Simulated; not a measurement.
**SiC (P6_3mc): P_C, q = −1**

Aim: the structure, spin and electronic states of P_C in SiC (P6_3mc) with charge −1. The model is a cell of 108 host atoms with 1 C taken out and 1 P put in.

Main program and level: unnamed code; plane-wave PAW DFT, r2SCAN; relaxation and single points of a defect supercell at fixed charge in a uniform background.

**1. The structure**

The cell holds 108 atoms: 54 Si, 53 C and 1 P. Cell: a = 9.236 Å, b = 9.236 Å, c = 15.108 Å, α = 90.0°, β = 90.0°, γ = 120.0°. It derives from SiC (space group P6_3mc). Nearest the centre at fractional (0.556, 0.444, 0.542): P59 at 0.00 Å, Si89 at 1.89 Å, Si53 at 1.89 Å, Si101 at 1.89 Å, Si51 at 1.89 Å, C23 at 3.08 Å, C47 at 3.08 Å, C11 at 3.08 Å. The cell carries charge −1.

Screening for the image-charge correction: ε∞ = (7.09, 7.09, 7.35), ε0 = (10.43, 10.43, 10.95), computed on the host (DFPT, PBEsol, on the r2SCAN cell), and a cell off the functional's own equilibrium shifts the ionic part.

The cell's shortest repeat is 9.2 Å.

Spin is on, and the cell's moment is fixed at 2 μB.

**2. Relaxation, r2SCAN**

Random displacements of about 0.05 Å break the site symmetry at the start, so that the relaxation can reach a distorted minimum if there is one. Forces are taken at one point at (¼, ¼, ¼). The cell holds 1 electron more than the neutral one, with a uniform background that keeps it neutral on the whole. The moment is locked at 2 μB to get this spin state; other moments, where tried, are runs of their own.

Contents of qm1_M2.relax/input.yaml:

```yaml
crystal:
  lattice:
    - [9.23599493, 0.0, 0.0]
    - [-4.61799746, 7.99860624, 0.0]
    - [0.0, 0.0, 15.1078644]
  atoms:
    - { symbol: Si, position: [0.11111111, 0.22222222, 0.8329854] }
    - { symbol: Si, position: [0.22222222, 0.11111111, 0.3329854] }
    - { symbol: Si, position: [0.22222222, 0.11111111, 0.66650102] }
[... 1 atom line left out ...]
    - { symbol: Si, position: [0.0, 0.0, 0.49972248] }
[... 3 atom lines left out ...]
    - { symbol: C, position: [0.11111111, 0.22222222, 0.70799668] }
[... 1 atom line left out ...]
    - { symbol: C, position: [0.22222222, 0.11111111, 0.54152848] }
[... 2 atom lines left out ...]
    - { symbol: Si, position: [0.22222222, 0.44444444, 0.3329854] }
    - { symbol: Si, position: [0.22222222, 0.44444444, 0.66650102] }
[... 1 atom line left out ...]
    - { symbol: Si, position: [0.0, 0.33333333, 0.49972248] }
[... 5 atom lines left out ...]
    - { symbol: C, position: [0.22222222, 0.44444444, 0.54152848] }
[... 5 atom lines left out ...]
    - { symbol: Si, position: [0.0, 0.66666667, 0.49972248] }
[... 2 atom lines left out ...]
    - { symbol: C, position: [0.0, 0.66666667, 0.37436694] }
[... 4 atom lines left out ...]
    - { symbol: Si, position: [0.44444444, 0.22222222, 0.8329854] }
    - { symbol: Si, position: [0.55555556, 0.11111111, 0.3329854] }
    - { symbol: Si, position: [0.55555556, 0.11111111, 0.66650102] }
[... 1 atom line left out ...]
    - { symbol: Si, position: [0.33333333, 0.0, 0.49972248] }
[... 2 atom lines left out ...]
    - { symbol: C, position: [0.33333333, 0.0, 0.37436694] }
    - { symbol: C, position: [0.44444444, 0.22222222, 0.70799668] }
[... 1 atom line left out ...]
    - { symbol: C, position: [0.55555556, 0.11111111, 0.54152848] }
[... 1 atom line left out ...]
    - { symbol: Si, position: [0.44444444, 0.55555556, 0.8329854] }
    - { symbol: Si, position: [0.55555556, 0.44444444, 0.3329854] }
    - { symbol: Si, position: [0.55555556, 0.44444444, 0.66650102] }
[... 1 atom line left out ...]
    - { symbol: Si, position: [0.33333333, 0.33333333, 0.49972248] }
[... 2 atom lines left out ...]
    - { symbol: C, position: [0.33333333, 0.33333333, 0.37436694] }
    - { symbol: C, position: [0.44444444, 0.55555556, 0.70799668] }
[... 1 atom line left out ...]
    - { symbol: P, position: [0.55555556, 0.44444444, 0.54152848] }
[... 2 atom lines left out ...]
    - { symbol: Si, position: [0.55555556, 0.77777778, 0.3329854] }
    - { symbol: Si, position: [0.55555556, 0.77777778, 0.66650102] }
[... 1 atom line left out ...]
    - { symbol: Si, position: [0.33333333, 0.66666667, 0.49972248] }
[... 2 atom lines left out ...]
    - { symbol: C, position: [0.33333333, 0.66666667, 0.37436694] }
[... 2 atom lines left out ...]
    - { symbol: C, position: [0.55555556, 0.77777778, 0.54152848] }
[... 5 atom lines left out ...]
    - { symbol: Si, position: [0.66666667, 0.0, 0.49972248] }
[... 3 atom lines left out ...]
    - { symbol: C, position: [0.77777778, 0.22222222, 0.70799668] }
[... 3 atom lines left out ...]
    - { symbol: Si, position: [0.77777778, 0.55555556, 0.8329854] }
    - { symbol: Si, position: [0.88888889, 0.44444444, 0.3329854] }
    - { symbol: Si, position: [0.88888889, 0.44444444, 0.66650102] }
[... 1 atom line left out ...]
    - { symbol: Si, position: [0.66666667, 0.33333333, 0.49972248] }
[... 2 atom lines left out ...]
    - { symbol: C, position: [0.66666667, 0.33333333, 0.37436694] }
    - { symbol: C, position: [0.77777778, 0.55555556, 0.70799668] }
[... 1 atom line left out ...]
    - { symbol: C, position: [0.88888889, 0.44444444, 0.54152848] }
[... 2 atom lines left out ...]
    - { symbol: Si, position: [0.88888889, 0.77777778, 0.3329854] }
    - { symbol: Si, position: [0.88888889, 0.77777778, 0.66650102] }
[... 1 atom line left out ...]
    - { symbol: Si, position: [0.66666667, 0.66666667, 0.49972248] }
[... 2 atom lines left out ...]
    - { symbol: C, position: [0.66666667, 0.66666667, 0.37436694] }
    - { symbol: C, position: [0.77777778, 0.88888889, 0.70799668] }
[... 1 atom line left out ...]
    - { symbol: C, position: [0.88888889, 0.77777778, 0.54152848] }
    - { symbol: C, position: [0.77777778, 0.88888889, 0.04152848] }
  host:
    repeats: [3, 3, 1]
    atoms:
      - { symbol: Si, position: [0.33333333, 0.66666667, 0.8329854] }
      - { symbol: Si, position: [0.66666667, 0.33333333, 0.3329854] }
      # ... 10 more atoms of the perfect host
total_charge: -1
basis:
  ecutwfc: 500
  xc_grid: 2
hamiltonian:
  xc: r2scan
  pseudopotentials: { kind: paw, paw: { folder: soft_1 } }
kpoints:
  mp_grid: { grid: [1, 1, 1], shift: [0.25, 0.25, 0.25] }
magnetization:
  spin_polarized: true
  initial_magnetization: 2
  spin_locking: { lock_magnetization: hard }
scf:
  occupations: { method: fixed }
  max_iter: 100
output:
  forces: true
  charged_corrections:
    epsilon: [7.09, 7.09, 7.35]
    static_epsilon: [10.43, 10.43, 10.95]
    defect_position: [0.555556, 0.444444, 0.541528]
relax:
  f_tol: 0.02
  max_steps: 80
  random_displacement: { amplitude: 0.05, seed: 3535 }
checkpoint:
  write: "../qm1_M2.relax.run"
  compress: false
  write_wavefunctions: true
  write_every: 100000
```

On the command line:

```bash
$ dft run input.yaml --threads 4 --pin off --max-ram 15073MiB --backend cpu --events-out ev --progress --plain --runs-dir out
```

Numbers of over 12 decimals in the logs are rounded to 6 here.

The program printed:

```text
[... repeated set-up lines and file paths are left out, and long positions are rounded to six places ...]
Warning: This run holds its total moment fixed (magnetization.spin_locking.lock_magnetization: hard) and mixes its density by anderson or broyden (scf.mixing.algorithm, typed or taken by auto). [...]
Engine: dft, x86_64-unknown-linux-gnu
Pseudopotentials: kind: paw
Pseudopotential: Si, paw, valence charge 4, recommended cutoff 500 eV (meta_gga), soft_1/Si.paw
Pseudopotential: C, paw, valence charge 4, recommended cutoff 500 eV (meta_gga), soft_1/C.paw
Pseudopotential: P, paw, valence charge 5, recommended cutoff 500 eV (meta_gga), soft_1/P.paw
Functional definition: r2SCAN
  parameter k0 = 0.174
  parameter k1 = 0.065
  parameter a1 = 4.9479
  exchange = r2scan_x(k0 = k0, k1 = k1, a1 = a1)
  correlation = r2scan_c
Crystal: 108 atoms, lattice volume = 1116.095 Å³
Basis set: ecut = 500 eV, 28399 PW (Γ), exchange–correlation on 144×144×240 points (8 copies of the dense FFT grid, shifted against one another)
Bands: 326, of which v1, the nominal top of the filled ones, is band 217 counted from 1 (216 counted from 0)
Symmetry: 1 space group operations
k-points: 1
Non-local potential: Si, projectors of the file, l = 0: 2, l = 1: 2, l = 2: 1
Non-local potential: C, projectors of the file, l = 0: 2, l = 1: 2, l = 2: 1
Non-local potential: P, projectors of the file, l = 0: 2, l = 1: 2, l = 2: 1
PAW form: soft (Blöchl's): semilocal exchange-correlation on the pseudo side does not see the compensation charge
PAW frozen core: Si, regenerated for the run's functional (the file was generated under x = pbe(κ = 0.804, μ = 0.219515), c = pbe(β = 0.066725))
PAW frozen core: C, regenerated for the run's functional (the file was generated under x = pbe(κ = 0.804, μ = 0.219515), c = pbe(β = 0.066725))
PAW frozen core: P, regenerated for the run's functional (the file was generated under x = pbe(κ = 0.804, μ = 0.219515), c = pbe(β = 0.066725))
PAW one-centre angular grid: Si, 302 points (default); XC on 160 Gauss nodes
PAW one-centre angular grid: C, 302 points (default); XC on 219 of its mesh's 2255 points in the sphere
PAW one-centre angular grid: P, 302 points (default); XC on 160 Gauss nodes
Initial density: superposition of atomic densities (chi_scale 0.1, normalization cell)
Starting moments: Σ|m| = 2 μB on 108 of 108 sites
Initial wavefunctions: pseudopotential atomic-orbital guess
Functional: x = r2scan, c = r2scan; τ floored in thin density (d = 2e-4 eV/Å³)
SCF iter   1: F=—  HF=-48689.816430 eV  |F-HF|=—  |Δ(HF+E_count)|=         —  Δρ=7.15e-2 (↑7.05e-2 ↓7.15e-2)  dr2=2.78e2  dr2_τ=7.35e0  dr2_m=3.10e-2  M=2.000 μB ∫|m|=2.001 μB  β_m=1.20  ethr=3.10e-3  ⟨swp⟩=6.0  Hψ=2240  notcnv=0  defer=212
preconditioner: auto → Resta (q_TF=auto, 2.331 Å⁻¹)  ε∞=3.8  [insulator: Δε(μ)=0.264 eV  Ē_g=13.729 eV  n_scr=244 (ndim 8)  ℏωp=23.2 eV  f_vac=0.000  ε∞_Penn≈3.8]
spin=Collinear: Resta preconditioning applied to the charge; magnetization (m = ρ↑ − ρ↓) channel mixes plain (no charge-response kernel on spin).
SCF iter   2: F=—  HF=-48635.740101 eV  |F-HF|=—  |Δ(HF+E_count)|=    5.41e1  Δρ=4.14e-2 (↑4.14e-2 ↓4.13e-2)  dr2=9.04e1  dr2_τ=3.84e-1  dr2_m=2.45e-3  M=2.000 μB ∫|m|=2.076 μB  β_m=1.20  ethr=3.10e-3  ⟨swp⟩=3.0  Hψ=1117  notcnv=0  defer=212  κ⁻¹=1.0e0(r=1)
SCF iter   3: F=—  HF=-48618.977452 eV  |F-HF|=—  |Δ(HF+E_count)|=    1.68e1  Δρ=1.58e-2 (↑1.58e-2 ↓1.58e-2)  dr2=7.91e0  dr2_τ=3.49e-2  dr2_m=5.63e-4  M=2.000 μB ∫|m|=2.141 μB  β_m=1.20  ethr=3.10e-3  ⟨swp⟩=3.0  Hψ=1005  notcnv=0  defer=212  κ⁻¹=6.3e-2(r=2)
SCF iter   4: F=—  HF=-48619.659983 eV  |F-HF|=—  |Δ(HF+E_count)|=   6.83e-1  Δρ=1.03e-2 (↑1.03e-2 ↓1.03e-2)  dr2=2.70e0  dr2_τ=1.44e-2  dr2_m=4.25e-4  M=2.000 μB ∫|m|=2.122 μB  β_m=1.20  ethr=1.82e-3  ⟨swp⟩=3.0  Hψ=928  notcnv=0  defer=214  κ⁻¹=4.1e-3(r=3)
SCF iter   5: F=—  HF=-48620.101682 eV  |F-HF|=—  |Δ(HF+E_count)|=   4.42e-1  Δρ=1.48e-3 (↑1.44e-3 ↓1.48e-3)  dr2=1.49e-1  dr2_τ=6.74e-4  dr2_m=1.53e-4  M=2.000 μB ∫|m|=2.097 μB  β_m=1.20  ethr=6.23e-4  ⟨swp⟩=3.5  Hψ=888  notcnv=0  defer=214  κ⁻¹=1.3e-4(r=4)
SCF iter   6: F=—  HF=-48620.106639 eV  |F-HF|=—  |Δ(HF+E_count)|=   4.96e-3  Δρ=7.51e-4 (↑7.51e-4 ↓6.39e-4)  dr2=3.57e-2  dr2_τ=2.30e-4  dr2_m=7.78e-4  M=2.000 μB ∫|m|=2.109 μB  β_m=1.20  ethr=3.42e-5  ⟨swp⟩=4.5  Hψ=1073  notcnv=0  defer=214  κ⁻¹=5.0e-5(r=5)
SCF iter   7: F=—  HF=-48620.109638 eV  |F-HF|=—  |Δ(HF+E_count)|=   3.00e-3  Δρ=5.49e-4 (↑5.49e-4 ↓5.16e-4)  dr2=1.13e-2  dr2_τ=5.56e-5  dr2_m=7.62e-5  M=2.000 μB ∫|m|=2.103 μB  β_m=1.20  ethr=8.23e-6  ⟨swp⟩=3.5  Hψ=887  notcnv=0  defer=214  κ⁻¹=1.6e-5(r=6)
SCF iter   8: F=—  HF=-48620.111135 eV  |F-HF|=—  |Δ(HF+E_count)|=   1.50e-3  Δρ=2.78e-4 (↑2.51e-4 ↓2.78e-4)  dr2=2.46e-3  dr2_τ=1.30e-5  dr2_m=3.46e-5  M=2.000 μB ∫|m|=2.102 μB  β_m=1.20  ethr=2.61e-6  ⟨swp⟩=4.0  Hψ=890  notcnv=0  defer=214  κ⁻¹=2.8e-6(r=7)
SCF iter   9: F=—  HF=-48620.111415 eV  |F-HF|=—  |Δ(HF+E_count)|=   2.80e-4  Δρ=1.12e-4 (↑1.12e-4 ↓1.10e-4)  dr2=5.32e-4  dr2_τ=2.00e-6  dr2_m=1.88e-6  M=2.000 μB ∫|m|=2.103 μB  β_m=1.20  ethr=5.66e-7  ⟨swp⟩=3.0  Hψ=1092  notcnv=0  defer=214  κ⁻¹=1.5e-6(r=8)
SCF iter  10: F=—  HF=-48620.111546 eV  |F-HF|=—  |Δ(HF+E_count)|=   1.31e-4  Δρ=4.09e-5 (↑4.09e-5 ↓3.69e-5)  dr2=1.17e-4  dr2_τ=4.28e-7  dr2_m=3.83e-6  M=2.000 μB ∫|m|=2.102 μB  β_m=1.20  ethr=1.23e-7  ⟨swp⟩=2.5  Hψ=867  notcnv=0  defer=214  κ⁻¹=6.0e-7(r=8)
SCF iter  11: F=—  HF=-48620.111557 eV  |F-HF|=—  |Δ(HF+E_count)|=   1.06e-5  Δρ=1.50e-5 (↑1.50e-5 ↓1.47e-5)  dr2=9.47e-6  dr2_τ=6.23e-8  dr2_m=1.04e-7  M=2.000 μB ∫|m|=2.102 μB  β_m=1.20  ethr=2.30e-9  ⟨swp⟩=3.5  Hψ=2264  notcnv=0  κ⁻¹=1.6e-6(r=8)
SCF iter  12: F=-48620.111555 eV  HF=-48620.111555 eV  |F-HF|=6.39e-7  |Δ(HF+E_count)|=   1.43e-6  Δρ=7.67e-6 (↑7.67e-6 ↓7.60e-6)  dr2=2.14e-6  dr2_τ=1.10e-8  dr2_m=3.28e-8  M=2.000 μB ∫|m|=2.102 μB  ethr=2.18e-9  ⟨swp⟩=4.5  Hψ=1853  notcnv=0
SCF 1 converged in 12 iterations: F = -48620.111555 eV  dr2 = 2.14e-6
  greatest PAW one-centre occupation: 0.830 electrons in one spin orbital (limit 2), on the P atom at site 58 (counted from 0), in its partial waves of l = 0
relax step   1: F+E_penalty+E_count = -48620.11155474 eV  Δ(F+E_penalty+E_count) = +0.000e0 eV  max|allowed force component| = 1.072e1 eV/Å  Δτ_max = 0.0000 Å  (12 SCF iters, dr2 threshold 1.00e-5 eV, accepted)
[... the SCF cycles and remarks between the steps are left out from here to the last step ...]
relax step   2: F+E_penalty+E_count = -48626.68492532 eV  Δ(F+E_penalty+E_count) = -6.573e0 eV  max|allowed force component| = 2.648e0 eV/Å  Δτ_max = 0.1979 Å  (9 SCF iters, dr2 threshold 1.00e-4 eV, accepted)
relax step   3: F+E_penalty+E_count = -48628.21009809 eV  Δ(F+E_penalty+E_count) = -1.525e0 eV  max|allowed force component| = 8.109e-1 eV/Å  Δτ_max = 0.1550 Å  (8 SCF iters, dr2 threshold 1.00e-4 eV, accepted)
relax step   4: F+E_penalty+E_count = -48628.29069054 eV  Δ(F+E_penalty+E_count) = -8.059e-2 eV  max|allowed force component| = 1.993e-1 eV/Å  Δτ_max = 0.0454 Å  (8 SCF iters, dr2 threshold 4.11e-5 eV, accepted)
relax step   5: F+E_penalty+E_count = -48628.29554303 eV  Δ(F+E_penalty+E_count) = -4.852e-3 eV  max|allowed force component| = 1.437e-2 eV/Å  Δτ_max = 0.0085 Å  (7 SCF iters, dr2 threshold 2.48e-6 eV, accepted)
iter 1 solved again at ethr=1.35e-10 eV; its pass at ethr=3.10e-3 eV (dr2=5.85e-7 eV) is discarded
SCF iter   1: F=—  HF=-48628.295543 eV  |F-HF|=—  |Δ(HF+E_count)|=         —  Δρ=4.23e-6 (↑4.11e-6 ↓4.23e-6)  dr2=5.83e-7  dr2_τ=3.14e-9  dr2_m=3.15e-9  M=2.000 μB ∫|m|=2.103 μB  β_m=1.20  ethr=1.35e-10  ⟨swp⟩=1.0  Hψ=1470  notcnv=0  defer=214
SCF iter   2: F=—  HF=-48628.295543 eV  |F-HF|=—  |Δ(HF+E_count)|=   7.68e-8  Δρ=3.08e-6 (↑3.07e-6 ↓3.08e-6)  dr2=2.62e-7  dr2_τ=1.57e-9  dr2_m=1.82e-10  M=2.000 μB ∫|m|=2.103 μB  β_m=1.20  ethr=1.34e-10  ⟨swp⟩=1.5  Hψ=447  notcnv=0  defer=214  κ⁻¹=1.0e0(r=1)
SCF iter   3: F=-48628.295543 eV  HF=-48628.295543 eV  |F-HF|=4.70e-8  |Δ(HF+E_count)|=   1.09e-7  Δρ=1.63e-6 (↑1.63e-6 ↓1.63e-6)  dr2=7.78e-8  dr2_τ=4.91e-10  dr2_m=1.77e-10  M=2.000 μB ∫|m|=2.103 μB  ethr=2.30e-11  ⟨swp⟩=2.0  Hψ=1847  notcnv=0
SCF 6 converged in 3 iterations: F = -48628.295543 eV  dr2 = 7.78e-8
relax step   6: F+E_penalty+E_count = -48628.29554321 eV  Δ(F+E_penalty+E_count) = -1.742e-7 eV  max|allowed force component| = 1.432e-2 eV/Å  Δτ_max = 0.0000 Å  (3 SCF iters, accepted)
NSCF: frozen V_eff on 1 k-points
the band table was solved once a step of the walk had ended and its energy, with any forces and stress, was formed, with the checks that follow a solve (3526 applications of the Hamiltonian). They found nothing against the state; [...]
iter 1 solved again at ethr=1.79e-11 eV; its pass at ethr=3.10e-3 eV (dr2=7.79e-8 eV) is discarded
SCF iter   1: F=—  HF=-48628.295543 eV  |F-HF|=—  |Δ(HF+E_count)|=         —  Δρ=1.63e-6 (↑1.63e-6 ↓1.63e-6)  dr2=7.78e-8  dr2_τ=4.91e-10  dr2_m=1.77e-10  M=2.000 μB ∫|m|=2.103 μB  β_m=1.20  ethr=1.79e-11  ⟨swp⟩=1.0  Hψ=1810  notcnv=0
SCF iter   2: F=-48628.295543 eV  HF=-48628.295543 eV  |F-HF|=3.32e-8  |Δ(HF+E_count)|=   2.21e-8  Δρ=1.24e-6 (↑1.24e-6 ↓1.24e-6)  dr2=4.33e-8  dr2_τ=2.70e-10  dr2_m=2.22e-11  M=2.000 μB ∫|m|=2.103 μB  ethr=1.79e-11  ⟨swp⟩=2.5  Hψ=1095  notcnv=0
SCF 7 converged in 2 iterations: F = -48628.295543 eV  dr2 = 4.33e-8
NSCF: frozen V_eff on 1 k-points
the band table was solved once a step of the walk had ended and its energy, with any forces and stress, was formed, with the checks that follow a solve (2130 applications of the Hamiltonian). They found nothing against the state; [...]
SCF converged after 2 iterations
Stability not checked: this state was not tested for a lower state beside it, because the mixer in use, unlike msr1, does not test its closes by its own steps (another_mixer; see scf.mixing.algorithm and scf.lower_state_search)
Magnetization: 2.0000 μB (218.0000 up, 216.0000 down)
Absolute magnetization: 2.1078 μB (∫|ρ↑−ρ↓|, with the PAW one-centre terms)
Spin contamination: 0.0022 ħ² per cell (⟨S²⟩ above its minimum at these occupations)
Per-site moments (μB) at R_I (Å): [(0.00293526, 0.775596), (0.00303322, 0.771249), (0.00721852, 0.774491), [... 105 left out ...]
Free energy (F): -48628.295543 eV
Harris-Foulkes:  -48628.295543 eV  (|F-HF|=3.32e-8)
Internal energy: -48628.295543 eV  (E = F + TS)
E sigma→0 (E₀):  -48628.295543 eV
Fermi energy:    12.208175 (↑ 12.208175, ↓ 9.215161) eV
--- Per-component energies (eV) ---
  E_band       = 1411.423133
  E_kinetic    = 7233.457094
  E_local      = -5071.755358  (includes V_loc(G=0)·N_el)
  E_nonlocal   = 2396.915416
  E_hartree    = 1727.481863
  E_xc         = -5519.535520
  E_vxc        = -6392.622423  (∫ρ·V_xc dr)
  E_paw        = -33941.279489  (= ΣΔE_a)
  E_vpaw       = -506.916597  (= ΣTr[D̂ρ^β])
  E_aug_tail   = 0.000797  (compensation charges beyond the density's cutoff)
  E_vtau       = 297.380440  (kinetic-family band-sum trace: ∫τ·v_τ [+ j·A + Jᵃ·Aᵃ] dr)
  E_ewald      = -15448.049100
  E_core_change = -5.531245  (= ΣΔE_core)
  E_smearing   = -0.000000  (= −TS)
  E_closure    = 0.000000  (closes the sum)
  E_deformation_potential = -18.189690  (in the stress; not in F)
  Σ components = -48628.295543   (vs F -48628.295543, Δ=0.00e0)
--- Forces (eV/Å), atoms counted from 1 ---
  atom   1  Si     0.00245231     0.00113944    -0.00053896
  atom   2  Si    -0.00452098     0.00081838     0.00426057
  [... 8 atoms left out ...]
  atom  11  C      0.00274796     0.00353044     0.00125358
  [... 11 atoms left out ...]
  atom  23  C     -0.00106380     0.00035674     0.00085418
  [... 23 atoms left out ...]
  atom  47  C     -0.00203388     0.00555392    -0.00718456
  [... 3 atoms left out ...]
  atom  51  Si    -0.00136916    -0.00150683    -0.01473378
  [... 1 atom left out ...]
  atom  53  Si     0.00023142    -0.00673409    -0.00877466
  [... 5 atoms left out ...]
  atom  59  P      0.00251813    -0.00806746     0.00583496
  [... 11 atoms left out ...]
  atom  71  C     -0.00400979    -0.00068266     0.00049680
  [... 17 atoms left out ...]
  atom  89  Si     0.00016565     0.00221609    -0.00234269
  [... 11 atoms left out ...]
  atom 101  Si     0.00570233     0.01279273    -0.01010720
  [... 5 atoms left out ...]
  atom 107  C     -0.00239617    -0.00937992    -0.00107122
  [... 1 atom left out ...]
  max |Σ_I F_I| component: 4.43e-2 eV/Å
--- Charged-cell corrections in eV (Makov–Payne, q = -1.000 e, ε = [10.430, 10.430, 10.950]) ---
  F (periodic)     = -48628.295543  (uncorrected; the corrections below are reported, never added to it)
  E_corr1          = +0.166523  (monopole, q²α_M/2ε̄L, of the cell on which ε is isotropic)
  F Makov-Payne    = -48628.129021  (F + E_corr1; no measured alignment; for a localised charge, not one spread in a band: unchecked)
  no potential alignment in this run, which stands beside a crystal: run the host's input off dft write-host-input, and read the two finished runs by dft place-levels (neither reads a slab, a wire or a sheet, whose cell leaves a vacuum)
--- Band table (eV) ---
  k-point 0 ↑: bands = ["-6.4314", "-6.1417", "-5.9523", "-5.9280", [... 318 left out ...] "18.1929", "18.2064", "18.2311", "18.2564"]
  k-point 0 ↓: bands = ["-6.3974", "-6.1106", "-5.9175", "-5.8971", [... 318 left out ...] "18.2280", "18.2429", "18.2732", "18.2951"]
--- Relaxed structure (6 steps of the walk, 6 accepted, 0 SCFs on fresh bases) ---
  F+E_penalty+E_count = -48628.29554321 eV   max|allowed force component| = 1.432e-2 eV/Å
  atoms:
    - { symbol: Si, position: [0.112504, 0.220646, 0.833091] }
    - { symbol: Si, position: [0.219601, 0.110497, 0.330673] }
    [... 8 atoms left out ...]
    - { symbol: C, position: [0.218350, 0.106965, 0.541904] }
    [... 11 atoms left out ...]
    - { symbol: C, position: [0.218315, 0.445008, 0.541831] }
    [... 23 atoms left out ...]
    - { symbol: C, position: [0.554055, 0.107317, 0.541946] }
    [... 3 atoms left out ...]
    - { symbol: Si, position: [0.556273, 0.443910, 0.685387] }
    [... 1 atom left out ...]
    - { symbol: Si, position: [0.303250, 0.318923, 0.493888] }
    [... 5 atoms left out ...]
    - { symbol: P, position: [0.554296, 0.445045, 0.543080] }
    [... 11 atoms left out ...]
    - { symbol: C, position: [0.554344, 0.781006, 0.541881] }
    [... 17 atoms left out ...]
    - { symbol: Si, position: [0.679708, 0.319857, 0.494128] }
    [... 11 atoms left out ...]
    - { symbol: Si, position: [0.680561, 0.696177, 0.493914] }
    [... 5 atoms left out ...]
    - { symbol: C, position: [0.892464, 0.781049, 0.541917] }
    [... 1 atom left out ...]
```

It took 2.8 min on 4 threads of Intel Xeon 6975P-C (Granite Rapids), shared host; peak memory 5.4 GiB.

(Part 1 of 2 ends here.)

[Logs are printed without paths, hosts, clocks, repeated set-up lines and the standing remarks that a program may print on its own settings, such as how far it seeks lower states.]

[Hosts, paths, dates, database ids (printed as entryN), source tags and the programs' standing remarks are cut or masked in the printed files.]

[A defect's name tells the site on which it was built; relaxed atoms can leave that site.]

[For some hosts the program warned that the k-mesh of the response run may be too coarse for force constants and the static dielectric constant; such warnings are not shown here.]
